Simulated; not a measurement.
# Band gap of B2O3 (Cmc2_1) from density functionals to GW

Aim: the gap of B2O3 (Cmc2_1) at several levels of theory on one structure, with the time that each takes.

Method: density functionals, hybrids and G0W0, plane waves, PAW.

### Step 1. Set-up

It takes space group Cmc2_1 (No. 36, orthorhombic). The conventional cell has a = 7.817 Å, b = 4.618 Å, c = 4.133 Å, α = 90.00°, β = 90.00°, γ = 90.00°. Nearest to B lie 4 O at 1.38 to 1.51 Å. Nearest to O lie 2 B at 1.38 Å. O has 3 B at 1.50 to 1.51 Å nearest. Farther neighbours and most contacts between anions are not listed.

The cell and positions are those that the Materials Project relaxed with its own functionals (PBE, PBE+U or r2SCAN), kept fixed. At the settings of the band run the largest force is still 0.20 eV/Å.

The logs state that the PAW files were generated under PBE.

### Step 2. LDA on the 6×6×6 mesh

Levels along a band path and on the mesh show where this functional puts the band edges.

This step: DFT, LDA, plane waves, PAW; PAW set soft_1.

Contents of input.yaml:

```yaml
crystal:
  lattice:
    - [3.9086529575, -2.3092248122, 0.0]
    - [3.9086529575, 2.3092248122, 0.0]
    - [0.0, 0.0, 4.1334285]
  atoms:
    - { symbol: B, position: [0.32444873, 0.00555993, 0.43220547] }
    - { symbol: B, position: [0.67555127, 0.99444007, 0.93220547] }
    - { symbol: B, position: [0.00555993, 0.32444873, 0.93220547] }
    - { symbol: B, position: [0.99444007, 0.67555127, 0.43220547] }
    - { symbol: O, position: [0.24511893, 0.75488107, 0.49981437] }
    - { symbol: O, position: [0.75488107, 0.24511893, 0.99981437] }
    - { symbol: O, position: [0.66052302, 0.92112219, 0.58158635] }
    - { symbol: O, position: [0.33947698, 0.07887781, 0.08158635] }
    - { symbol: O, position: [0.92112219, 0.66052302, 0.08158635] }
    - { symbol: O, position: [0.07887781, 0.33947698, 0.58158635] }
kpoints:
  mp_grid: { grid: [6, 6, 6] }
  band_path:
    path:
      - [[0.0, 0.0, 0.0], [0.5, 0.5, 0.0], [0.6627394, 0.3372606, 0.0]]
      - [[0.3372606, -0.3372606, 0.0], [0.0, 0.0, 0.0], [0.0, 0.0, -0.5], [0.3372606, -0.3372606, -0.5]]
      - [[0.6627394, 0.3372606, -0.5], [0.5, 0.5, -0.5], [0.5, 0.5, 0.0]]
      - [[0.0, 0.0, 0.0], [0.5, 0.0, 0.0], [0.5, 0.0, -0.5], [0.0, 0.0, -0.5], [0.5, 0.5, -0.5]]
    npoints: 10
hamiltonian:
  xc: lda
  pseudopotentials: { kind: paw, paw: { folder: soft_1 }, xc_functional: pbe }
scf:
  occupations: { method: fermi_dirac, width: 0.02 }
  n_extra_bands: 7
output:
  eigenvalues: true
  forces: true
  stress: true
  write_density: true
  write_potential: true
  elf: true
  volumetric_format: npy
```

Launch:

```bash
dft run input.yaml --threads 3 --pin off --max-ram 92160MiB --backend cuda --events-out ev --progress --plain --runs-dir out --devices 1 --max-vram 13GiB
```

Numbers of over 12 decimals in the logs are rounded to 6 here.

The program printed:

```text
scf.n_extra_bands = 7 over 24 filled bands (N_el = 48.0): the run solves 31 bands
GPUs: using 1 of 1 available (devices: 1).
Engine: dft, x86_64-unknown-linux-gnu
Pseudopotentials: kind: paw
Pseudopotential: B, paw, valence charge 3, recommended cutoff 420 eV (normal), soft_1/B.paw
Pseudopotential: O, paw, valence charge 6, recommended cutoff 420 eV (normal), soft_1/O.paw
Functional definition: SPW92
  exchange = slater_x
  correlation = pw_c
device memory: the entry about to start is reckoned to put 2.3 GiB on a device that reports 34.1 GiB free (of which the cap on the GPU budget leaves the run 13.0 GiB)
GPU FFT provider: cuFFT
GPU libraries: cuBLAS 13.8.2, cuFFT 12.4.0, cuSOLVER 12.3.4
Crystal: 10 atoms, lattice volume = 74.616 Å³
Basis set: ecut = 420 eV, 1459 PW (Γ)
Bands: 31, of which v1, the nominal top of the filled ones, is band 24 counted from 1 (23 counted from 0)
Symmetry: 4 space group operations
Space group: Cmc21 (ITA 36), of the structure as read, at distance tolerance 4.2e-5 Å
k-points: 52 of 216 (time reversal used)
Non-local potential: B, projectors of the file, l = 0: 2, l = 1: 2, l = 2: 1
Non-local potential: O, projectors of the file, l = 0: 2, l = 1: 2, l = 2: 1
PAW form: soft (Blöchl's): semilocal exchange-correlation on the pseudo side does not see the compensation charge
PAW frozen core: B, regenerated for the run's functional, and the local potential with it (the file was generated under x = pbe(κ = 0.804, μ = 0.219515), c = pbe(β = 0.066725))
PAW frozen core: O, regenerated for the run's functional, and the local potential with it (the file was generated under x = pbe(κ = 0.804, μ = 0.219515), c = pbe(β = 0.066725))
PAW one-centre angular grid: B, 110 points (default); XC on 64 Gauss nodes
PAW one-centre angular grid: O, 110 points (default); XC on 64 Gauss nodes
Initial density: superposition of atomic densities (chi_scale 0.1, normalization cell, long waves kept (reshape's long-wave potential 0.03 eV rms))
Initial wavefunctions: pseudopotential atomic-orbital guess
GPU buffer pool allocated for 30720 grid points (all kernels)
GPU transforms: local potential and band sums: pruned to the plane-wave sphere, on 32×32×27
Functional: x = slater, c = lda
SCF iter   1: F=—  HF=-3943.492542 eV  |F-HF|=—  |Δ(HF+E_count)|=         —  Δρ=1.30e-1  dr2=9.49e0  ethr=3.10e-3  ⟨swp⟩=6.5  Hψ=7464  notcnv=0
preconditioner: auto → Resta (q_TF=auto, 2.535 Å⁻¹)  ε∞=3.4  [insulator: Δε(μ)=9.662 eV  Ē_g=19.284 eV  σ=0.020 eV  W_gap=1.00  n_scr=20 (ndim 8)  ℏωp=29.8 eV  f_vac=0.007  D(μ)=0.00/eV (n_scr^D=0)  ε∞_Penn≈3.4]
SCF iter   2: F=—  HF=-3940.856959 eV  |F-HF|=—  |Δ(HF+E_count)|=    2.64e0  Δρ=4.77e-2  dr2=9.26e-1  ethr=3.10e-3  ⟨swp⟩=3.0  Hψ=3706  notcnv=0  defer=104
SCF iter   3: F=—  HF=-3940.616485 eV  |F-HF|=—  |Δ(HF+E_count)|=   2.40e-1  Δρ=2.05e-2  dr2=2.03e-1  ethr=1.93e-3  ⟨swp⟩=2.0  Hψ=2285  notcnv=0  defer=104
SCF iter   4: F=—  HF=-3940.558970 eV  |F-HF|=—  |Δ(HF+E_count)|=   5.75e-2  Δρ=2.58e-3  dr2=2.30e-3  ethr=4.24e-4  ⟨swp⟩=3.1  Hψ=2819  notcnv=0  defer=104
SCF iter   5: F=—  HF=-3940.559710 eV  |F-HF|=—  |Δ(HF+E_count)|=   7.40e-4  Δρ=1.22e-3  dr2=6.49e-4  ethr=4.79e-6  ⟨swp⟩=2.0  Hψ=3174  notcnv=0  defer=104
SCF iter   6: F=—  HF=-3940.559696 eV  |F-HF|=—  |Δ(HF+E_count)|=   1.43e-5  Δρ=2.05e-4  dr2=2.29e-5  ethr=1.35e-6  ⟨swp⟩=2.0  Hψ=2468  notcnv=0  defer=104
SCF iter   7: F=—  HF=-3940.559864 eV  |F-HF|=—  |Δ(HF+E_count)|=   1.68e-4  Δρ=3.44e-5  dr2=8.86e-7  ethr=4.77e-8  ⟨swp⟩=2.0  Hψ=2487  notcnv=0  defer=104
SCF iter   8: F=-3940.559864 eV  HF=-3940.559864 eV  |F-HF|=3.95e-9  |Δ(HF+E_count)|=   2.71e-7  Δρ=7.04e-6  dr2=4.02e-8  ethr=2.08e-10  ⟨swp⟩=17.0  Hψ=13475  notcnv=0
SCF 1 converged in 8 iterations: F = -3940.559864 eV  dr2 = 4.02e-8
[...]
device memory: the entry about to start is reckoned to put 1.3 GiB on a device that reports 31.8 GiB free (of which the cap on the GPU budget leaves the run 13.0 GiB)
NSCF: frozen V_eff on 114 k-points
SCF converged after 8 iterations
Free energy (F): -3940.559864 eV
Harris-Foulkes:  -3940.559864 eV  (|F-HF|=3.95e-9)
Internal energy: -3940.559864 eV  (E = F + TS)
E sigma→0 (E₀):  -3940.559864 eV
Fermi energy:    9.790505 eV
--- Per-component energies (eV) ---
  E_band       = -121.887156
  E_kinetic    = 1219.435496
  E_local      = -2405.196964  (includes V_loc(G=0)·N_el)
  E_nonlocal   = 363.162585
  E_hartree    = 841.541091
  E_xc         = -550.738703
  E_vxc        = -694.503131  (∫ρ·V_xc dr)
  E_paw        = -1206.389527  (= ΣΔE_a)
  E_vpaw       = -287.873156  (= ΣTr[D̂ρ^β])
  E_aug_tail   = 0.005058  (compensation charges beyond the density's cutoff)
  E_ewald      = -2203.143767
  E_core_change = 0.764866  (= ΣΔE_core)
  E_smearing   = -0.000000  (= −TS)
  E_closure    = 0.000000  (closes the sum)
  Σ components = -3940.559864   (vs F -3940.559864, Δ=0.00e0)
--- Forces (eV/Å), atoms counted from 1 ---
  atom   1  B      0.03115449     0.02291073     0.03064192
  atom   2  B     -0.03115449    -0.02291073     0.03064192
  atom   3  B      0.03115449    -0.02291073     0.03064192
  atom   4  B     -0.03115449     0.02291073     0.03064192
  atom   5  O      0.00000000     0.16901633    -0.09870998
  atom   6  O      0.00000000    -0.16901633    -0.09870998
  atom   7  O     -0.06654804    -0.05708956     0.01870923
  atom   8  O      0.06654804     0.05708956     0.01870923
  atom   9  O     -0.06654804     0.05708956     0.01870923
  atom  10  O      0.06654804    -0.05708956     0.01870923
  max |Σ_I F_I| component: 1.54e-5 eV/Å
--- Stress (GPa, compression-positive) ---
       -6.233597       0.000000      -0.000000
        0.000000      -6.224022       0.000000
       -0.000000       0.000000      -6.507766
  P = ⅓ Tr σ = -6.3218 GPa (-63.218 kbar)
--- Band table (eV; the first three rows and the last of 52) ---
  k-point 0: bands = [... 20 lower, 4.1366, 4.9244, 5.2559, 5.2843, 13.9641, 14.5255, 15.0457, 15.8887, ... 3 higher]
  k-point 1: bands = [... 20 lower, 4.4982, 4.5963, 5.2743, 5.3707, 14.4204, 14.7654, 15.2256, 15.7335, ... 3 higher]
  k-point 2: bands = [... 20 lower, 4.5565, 4.8273, 5.3336, 5.5375, 14.8512, 14.8831, 15.3682, 15.4247, ... 3 higher]
  k-point 51: bands = [... 20 lower, 4.2808, 4.2808, 5.0317, 5.0317, 14.7992, 14.7992, 15.0182, 15.0182, ... 3 higher]
```

Elapsed: 12 s, on 1 × NVIDIA H100 80GB HBM3 (shared by 6 runs) with 3 threads of AMD EPYC 7R13 (Zen 3), shared host; peak memory 0.88 GiB.

This step gave:

```
pressure             : -6.322 GPa
filled bands         : 24
gap                  : 8.388 eV
valence top at       : k = (0.167, -0.167, 0.333)
conduction bottom at : Γ
least direct gap     : 8.680 eV
```

Over mesh and path the gap is 8.388 eV, from k = (0.167, -0.167, 0.333) to k = Γ. The least direct gap found is 8.680 eV, at k = Γ. The pressure in this cell is -6 GPa; the cell is kept.

### Step 3. r2SCAN on the 6×6×6 mesh

r2SCAN is a meta-GGA: it depends on the kinetic-energy density as well as on the density and its gradient.

This step: DFT, r2SCAN, plane waves, PAW; PAW set soft_1.

Contents of input.yaml:

```yaml
crystal:
  lattice:
    - [3.9086529575, -2.3092248122, 0.0]
    - [3.9086529575, 2.3092248122, 0.0]
    - [0.0, 0.0, 4.1334285]
  atoms:
    - { symbol: B, position: [0.32444873, 0.00555993, 0.43220547] }
    - { symbol: B, position: [0.67555127, 0.99444007, 0.93220547] }
    - { symbol: B, position: [0.00555993, 0.32444873, 0.93220547] }
    - { symbol: B, position: [0.99444007, 0.67555127, 0.43220547] }
    - { symbol: O, position: [0.24511893, 0.75488107, 0.49981437] }
    - { symbol: O, position: [0.75488107, 0.24511893, 0.99981437] }
    - { symbol: O, position: [0.66052302, 0.92112219, 0.58158635] }
    - { symbol: O, position: [0.33947698, 0.07887781, 0.08158635] }
    - { symbol: O, position: [0.92112219, 0.66052302, 0.08158635] }
    - { symbol: O, position: [0.07887781, 0.33947698, 0.58158635] }
kpoints:
  mp_grid: { grid: [6, 6, 6] }
  band_path:
    path:
      - [0.0, 0.0, 0.0]
      - [0.5, 0.5, 0.0]
      - [0.6627394, 0.3372606, 0.0]
      - [0.3372606, -0.3372606, 0.0]
      - [0.0, 0.0, -0.5]
      - [0.3372606, -0.3372606, -0.5]
      - [0.6627394, 0.3372606, -0.5]
      - [0.5, 0.5, -0.5]
      - [0.1666666667, -0.1666666667, 0.3333333333]
    npoints: 1
hamiltonian:
  xc: r2scan
  pseudopotentials: { kind: paw, paw: { folder: soft_1 } }
scf:
  occupations: { method: fixed }
  n_extra_bands: 7
output:
  eigenvalues: true
  forces: true
  stress: true
```

The program printed:

```text
[...]
GPUs: using 1 of 1 available (devices: 1).
[...]
GPU FFT provider: cuFFT
GPU libraries: cuBLAS 13.8.2, cuFFT 12.4.0, cuSOLVER 12.3.4
Crystal: 10 atoms, lattice volume = 74.616 Å³
Basis set: ecut = 500 eV, 1913 PW (Γ), exchange–correlation on 144×144×128 points (64 copies of the dense FFT grid, shifted against one another)
Bands: 31, of which v1, the nominal top of the filled ones, is band 24 counted from 1 (23 counted from 0)
Symmetry: 4 space group operations
[...]
k-points: 52 of 216 (time reversal used)
[...]
GPU buffer pool allocated for 41472 grid points (all kernels)
[...]
SCF iter   1: F=—  HF=-4048.983954 eV  |F-HF|=—  |Δ(HF+E_count)|=         —  Δρ=1.38e-1  dr2=1.09e1  dr2_τ=1.90e0  ethr=3.10e-3  ⟨swp⟩=4.0  Hψ=6346  notcnv=0  defer=218
[...]
atom   5  O      0.00000000     0.01137948    -0.02675949
  atom   6  O     -0.00000000    -0.01137948    -0.02675949
  atom   7  O     -0.00455436     0.00094979     0.01671863
  atom   8  O      0.00455436    -0.00094979     0.01671863
  atom   9  O     -0.00455436    -0.00094979     0.01671863
  atom  10  O      0.00455436     0.00094979     0.01671863
  max |Σ_I F_I| component: 6.74e-5 eV/Å
--- Stress (GPa, compression-positive) ---
       -1.123445       0.000000      -0.000000
        0.000000      -0.524206       0.000000
       -0.000000       0.000000      -0.657688
  P = ⅓ Tr σ = -0.7684 GPa (-7.684 kbar)
--- Band table (eV; the first three rows and the last of 52) ---
  k-point 0: bands = [... 20 lower, 4.0049, 4.7995, 5.1125, 5.1575, 14.7982, 15.6040, 16.1373, 16.8857, ... 3 higher]
  k-point 1: bands = [... 20 lower, 4.3570, 4.4941, 5.1437, 5.2168, 15.2742, 15.8415, 16.3082, 16.8328, ... 3 higher]
  k-point 2: bands = [... 20 lower, 4.4474, 4.6976, 5.1886, 5.3826, 15.8542, 15.8918, 16.3248, 16.4328, ... 3 higher]
  k-point 51: bands = [... 20 lower, 4.1095, 4.1095, 4.8913, 4.8913, 15.8661, 15.8661, 15.9988, 15.9988, ... 3 higher]
[key lines of the parts left out:]
SCF converged after 8 iterations
Free energy (F): -4047.478807 eV
Fermi energy:    5.428130 eV
```

Elapsed: 9.2 s, on 1 × NVIDIA H100 80GB HBM3 (shared by 6 runs) with 3 threads; peak memory 1 GiB; 11 s of CPU time.

This step gave:

```yaml
pressure: -0.7684 GPa
gap: 9.370 eV
valence_top_at: k = (0.167, -0.167, 0.333)
conduction_bottom_at: Γ
least_direct_gap: 9.641 eV
```

Over mesh and listed points the gap is 9.370 eV, from k = (0.167, -0.167, 0.333) to k = Γ. The least direct gap found is 9.641 eV, at k = Γ. r2SCAN against LDA: 9.370 − 8.388 = +0.982 eV. The runs also differ in plane-wave cutoff (420 eV and 500 eV), so how much of this comes from the functional alone is not known.

### Step 4. HSE06 on the 6×6×6 mesh

HSE06 mixes in a quarter of exact exchange at short range.

This step: DFT, HSE06, plane waves, PAW; PAW set soft_1.

Changes to input.yaml since step 3:

```diff
@@ -31,3 +31,3 @@
 hamiltonian:
-  xc: r2scan
+  xc: hse06
   pseudopotentials: { kind: paw, paw: { folder: soft_1 } }
@@ -38,3 +38 @@
   eigenvalues: true
-  forces: true
-  stress: true
```

The program printed:

```text
[...]
GPUs: using 1 of 1 available (devices: 1).
[...]
davidson cushion auto → on  (no smearing: the cushion is to keep the highest requested band from converging to the state above it; pin scf.eigensolver.cushion to override)
[...]
GPU FFT provider: cuFFT
GPU libraries: cuBLAS 13.8.2, cuFFT 12.4.0, cuSOLVER 12.3.4
Crystal: 10 atoms, lattice volume = 74.616 Å³
Basis set: ecut = 420 eV, 1459 PW (Γ)
[...]
Fermi energy:    4.492146 eV
[...]
--- Band table (eV; the first three rows and the last of 52) ---
  k-point 0: bands = [... 20 lower, 3.0639, 3.8913, 4.1711, 4.2653, 15.1356, 15.8387, 16.3645, 17.1885, ... 3 higher]
  k-point 1: bands = [... 20 lower, 3.3892, 3.5831, 4.2428, 4.2596, 15.6156, 16.0840, 16.5538, 17.1126, ... 3 higher]
  k-point 2: bands = [... 20 lower, 3.5305, 3.7740, 4.2498, 4.4272, 16.1155, 16.1522, 16.6781, 16.6970, ... 3 higher]
  k-point 51: bands = [... 20 lower, 3.1027, 3.1027, 3.9523, 3.9523, 16.1112, 16.1112, 16.2610, 16.2610, ... 3 higher]
[key lines of the parts left out:]
Free energy (F): -4036.860866 eV
```

The job ended after 58 s (1 × NVIDIA H100 80GB HBM3 (shared by 6 runs) with 3 threads; peak memory 1.8 GiB).

Numbers from this step:

| Quantity | Value |
| --- | --- |
| gap | 10.64 eV |
| valence top at | k = (0.167, -0.167, 0.333) |
| conduction bottom at | Γ |
| least direct gap | 10.87 eV |
| exact-exchange fraction | 0.25 |

Over mesh and listed points the gap is 10.643 eV, from k = (0.167, -0.167, 0.333) to k = Γ. The least direct gap found is 10.870 eV, at k = Γ. HSE06 against LDA: 10.643 − 8.388 = +2.255 eV, with the same mesh, files and cutoff, and both edges at the same k points.

### Step 5. PBE0 on the 6×6×6 mesh

PBE0 mixes in a quarter of exact exchange at all distances.

This step: DFT, PBE0, plane waves, PAW; PAW set soft_1.

Changes to input.yaml since step 4:

```diff
@@ -31,3 +31,3 @@
 hamiltonian:
-  xc: hse06
+  xc: pbe0
   pseudopotentials: { kind: paw, paw: { folder: soft_1 } }
```

The program printed:

```text
[...]
GPUs: using 1 of 1 available (devices: 1).
[...]
GPU FFT provider: cuFFT
GPU libraries: cuBLAS 13.8.2, cuFFT 12.4.0, cuSOLVER 12.3.4
Crystal: 10 atoms, lattice volume = 74.616 Å³
Basis set: ecut = 420 eV, 1459 PW (Γ)
Bands: 31, of which v1, the nominal top of the filled ones, is band 24 counted from 1 (23 counted from 0)
Symmetry: 4 space group operations
[...]
k-points: 52 of 216 (time reversal used)
[...]
Fermi energy:    4.087167 eV
[...]
--- Band table (eV; the first three rows and the last of 52) ---
  k-point 0: bands = [... 20 lower, 2.6574, 3.4858, 3.7644, 3.8616, 15.4937, 16.2239, 16.7467, 17.5823, ... 3 higher]
  k-point 1: bands = [... 20 lower, 2.9801, 3.1743, 3.8383, 3.8521, 15.9766, 16.4694, 16.9404, 17.5056, ... 3 higher]
  k-point 2: bands = [... 20 lower, 3.1220, 3.3685, 3.8430, 4.0209, 16.5068, 16.5444, 17.0463, 17.0835, ... 3 higher]
  k-point 51: bands = [... 20 lower, 2.6954, 2.6954, 3.5449, 3.5449, 16.4995, 16.4995, 16.6514, 16.6514, ... 3 higher]
[key lines of the parts left out:]
Free energy (F): -4037.562731 eV
```

Wall time 69 s (1 × NVIDIA H100 80GB HBM3 (shared by 6 runs) with 3 threads); peak memory 1.7 GiB.

Numbers from this step:

```
gap                     : 11.41 eV
valence top at          : k = (0.167, -0.167, 0.333)
conduction bottom at    : Γ
least direct gap        : 11.63 eV
exact-exchange fraction : 0.25
```

Over mesh and listed points the gap is 11.407 eV, from k = (0.167, -0.167, 0.333) to k = Γ. The least direct gap found is 11.632 eV, at k = Γ. PBE0 against HSE06: 11.407 − 10.643 = +0.764 eV, with the same mesh, files and cutoff, and both edges at the same k points.

### Step 6. G0W0@LDA, 6×6×6 mesh, 409 empty bands, screening to 180 eV, PAW set soft_1 files

G0W0 replaces the xc potential by a self-energy built once from the orbitals of the start. Levels are corrected in the window of bands that the input names, at points of the mesh.

This step: G0W0 on LDA, plane waves, PAW; PAW set soft_1.

Changes to input.yaml since step 5:

```diff
@@ -18,21 +18,12 @@
   mp_grid: { grid: [6, 6, 6] }
-  band_path:
-    path:
-      - [0.0, 0.0, 0.0]
-      - [0.5, 0.5, 0.0]
-      - [0.6627394, 0.3372606, 0.0]
-      - [0.3372606, -0.3372606, 0.0]
-      - [0.0, 0.0, -0.5]
-      - [0.3372606, -0.3372606, -0.5]
-      - [0.6627394, 0.3372606, -0.5]
-      - [0.5, 0.5, -0.5]
-      - [0.1666666667, -0.1666666667, 0.3333333333]
-    npoints: 1
 hamiltonian:
-  xc: pbe0
-  pseudopotentials: { kind: paw, paw: { folder: soft_1 } }
+  xc: lda
+  pseudopotentials: { kind: paw, paw: { folder: soft_1 }, xc_functional: pbe }
 scf:
   occupations: { method: fixed }
-  n_extra_bands: 7
-output:
-  eigenvalues: true
+gw:
+  n_empty_bands: 409
+  ecut_chi: 180.0
+  qp_bands: [v3, c3]
+  qp_kpoints: band_edges
+  screening: { model: contour_deformation }
```

The program printed:

```text
GPUs: using 1 of 1 available (devices: 1).
[...]
GPU FFT provider: cuFFT
GPU libraries: cuBLAS 13.8.2, cuFFT 12.4.0, cuSOLVER 12.3.4
Crystal: 10 atoms, lattice volume = 74.616 Å³
Basis set: ecut = 420 eV, 1459 PW (Γ)
Bands: 34, of which v1, the nominal top of the filled ones, is band 24 counted from 1 (23 counted from 0)
Symmetry: 4 space group operations
[...]
k-points: 52 of 216 (time reversal used)
[...]
1    23      5.2742   -26.9725     4.1759   -21.2903  0.8105     3.7529     3.7680  root
[...]
51    24      5.0317   -26.7264     4.3145   -20.8554  0.8089     3.4584     3.4751  root
    51    25     14.7992    -8.7629    -5.0351   -15.7171  0.8491    16.7365    16.7183  root
    51    26     14.7992    -8.7629    -5.0351   -15.7171  0.8491    16.7365    16.7183  root
    51    27     15.0182    -9.2997    -4.9850   -16.1318  0.8466    16.8824    16.8653  root
[key lines of the parts left out:]
SCF converged after 8 iterations
Free energy (F): -3940.559864 eV
Fermi energy:    5.576139 eV
```

Run time: 4.9 min. Hardware: 1 × NVIDIA H100 80GB HBM3 (shared by 6 runs) with 3 threads; peak memory 3.1 GiB.

Numbers from this step:

```
bands summed                                    : 433
RPA ε∞ on this mesh (eigenvalues)               : 2.867, 2.912, 3.018
plane waves in the screening matrix             : 405
G0W0 gap over the corrected points              : 11.27 eV
k of the valence top                            : 0.1667, -0.1667, 0.3333
k of the conduction bottom                      : 0, 0, 0
starting gap on the mesh                        : 8.388 eV
Z at the valence top                            : 0.8103
Z at the conduction bottom                      : 0.8607
least direct G0W0 gap over the corrected points : 11.55 eV
```

Over all 52 irreducible mesh points the G0W0 gap is 11.274 eV, from k = (0.167, -0.167, 0.333) to k = Γ. The LDA gap of this run on the mesh is 8.388 eV. The two states that bound the G0W0 gap lie that far apart at the start, so the correction of the gap is 11.274 − 8.388 = +2.886 eV.

[end of part 1 of 2]

[Paths, hosts, dates, memory and timing lines, banners, echoed tables and standing remarks are left out of the program output.]

[Logs are printed without paths, hosts, clocks, repeated set-up lines and the standing remarks that a program may print on its own settings, such as how far it seeks lower states.]

[Runs of the session that timed out or met a known fault of the program may be left out.]

[Cells called generated may have been cut or substituted from an entry of the Crystallography Open Database or the Materials Project.]

[Hosts, paths, dates, database ids (printed as entryN), source tags and the programs' standing remarks are cut or masked in the printed files.]

[Where an RPA ε∞ is given, it is that of the G0W0 mesh and is not shown converged in it. Names of k-points follow the symmetry that the program found, which can be lower than the space group named. Band edges on a path are those of the sampled points; other points can move an edge, and change direct to indirect where valleys lie close.]

[Hybrid gaps are those of their k-mesh and are not shown converged in it.]
